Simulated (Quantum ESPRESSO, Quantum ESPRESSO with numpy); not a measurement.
## KCl: |S| of electrons against n = N_ionised, fitted and tested on a withheld row

System: KCl, 1 K and 1 Cl in the cell, space group Pm-3m. Cell as run: a = 3.635, b = 3.635, c = 3.635 Å, angles 90.0, 90.0, 90.0°, 2 atoms. From the study “What limits the mobility in KCl”.

Method: DFT LDA, scalar-relativistic, plane waves, PseudoDojo stringent norm-conserving pseudopotentials (Quantum ESPRESSO 7.5). Settings shared by all rows: cutoff 72 Ry, fixed occupations. The relaxation-time mobilities include in-scattering, computed again from the inputs after a first pass without it. The continuum model cannot tell whether a carrier traps itself on a few atoms, as holes do in many halides and oxides. Two models stand side by side: the polaron model dresses the carrier and counts polar modes alone, while the relaxation-time model keeps the bare mass and adds acoustic and impurity scattering, so their mobilities need not agree. Hellwarth's formula also reads low where kT is well under the phonon energy, by about 3kT/2ħω. These are closed-form models on parabolic, isotropic bands, good for trends.

Parabolic valleys; elastic rates added, polar scattering with in-scattering (Rode's ladder).

Computed values, one withheld:

```csv
n = N_ionised (cm⁻³),|S| of electrons (μV/K)
1.000e15,946
1.000e16,?
1.000e17,554
1.000e18,366
1.000e19,189
1.000e20,60
```

Choose a law, fit it, and give the withheld |S| of electrons (n = N_ionised = 1.000e16 cm⁻³).

**Law.** For a non-degenerate semiconductor the Seebeck coefficient moves by (k/e) ln 10 = 198 μV/K for each decade of carriers, a straight line in log10 n. Only rows with |S| over 200 μV/K (a picked bound, near the onset of degeneracy) and past any maximum of |S| are used. In symbols, S = c0 + c1 log10 n, with |S| of electrons in μV/K.

**Fit.** Least squares on 3 rows: the means are 16.6667 for log10 n and 622 for the value; the sums about the means are Sxx = 4.66667 and Sxy = -904. So c1 = Sxy/Sxx = -193.71 and c0 = 622 − c1 × 16.6667 = 3850.57.

```
n = N_ionised (cm⁻³)  log10 n  computed    fit  computed − fit
            1.000e15       15       946  944.9             1.1
            1.000e17       17       554  557.5            -3.5
            1.000e18       18       366  363.8             2.2
```

The slope is -194 μV/K a decade, 98 % of the non-degenerate 198.

**Prediction.** At n = N_ionised = 1.000e16 cm⁻³, log10 n = 16, so the law predicts 751.2 μV/K. The computed value is 748 μV/K, 3.2 below the prediction (0.4 % of it). The row lies between fitted rows, so this is an interpolation.

Wall times in the study that this comes from, which may hold more runs than are used here (LDA, KCl, 2 atoms, cutoff 72 Ry), on shared hosts:

| program | run | k-mesh | dense mesh | hardware | runs | wall time |
| --- | --- | --- | --- | --- | --- | --- |
| Quantum ESPRESSO's pw.x | SCF | 6×6×6 | – | 4 MPI ranks of Arm Neoverse V2 | 2 | 2.9 to 3.3 s each |
| Quantum ESPRESSO's pw.x | cell relaxation | 6×6×6 | – | 4 MPI ranks of Arm Neoverse V2 | 1 | 19 s |
| Quantum ESPRESSO's pw.x | states at fixed density | 18×18×18 | 18×18×18 | 4 MPI ranks of Arm Neoverse V2 | 1 | 30 s |
| Quantum ESPRESSO's pw.x | bands at fixed density | – | – | 4 MPI ranks of Arm Neoverse V2 | 8 | 1.1 to 24 s each |
| Quantum ESPRESSO's pw.x | SCF | 4×4×4 | – | 4 MPI ranks of Arm Neoverse V2 | 6 | 2.1 to 3 s each |
| Quantum ESPRESSO's ph.x | phonons by linear response | 6×6×6 | – | 4 MPI ranks of Arm Neoverse V2 | 1 | 42 s |
| Quantum ESPRESSO's dynmat.x | zone-centre modes, IR and Raman | 6×6×6 | – | 1 thread of Arm Neoverse V2 | 2 | 0.46 s each |

Each time is that of one step. Some steps read the files of earlier runs, which need not all be listed here.

[Launcher and loader lines and one remark on files are left out of these logs.]

[Logs are printed without paths, hosts, clocks, repeated set-up lines and the standing remarks that a program may print on its own settings, such as how far it seeks lower states.]

[Hosts, paths, dates, database ids (printed as entryN), source tags and the programs' standing remarks are cut or masked in the printed files.]
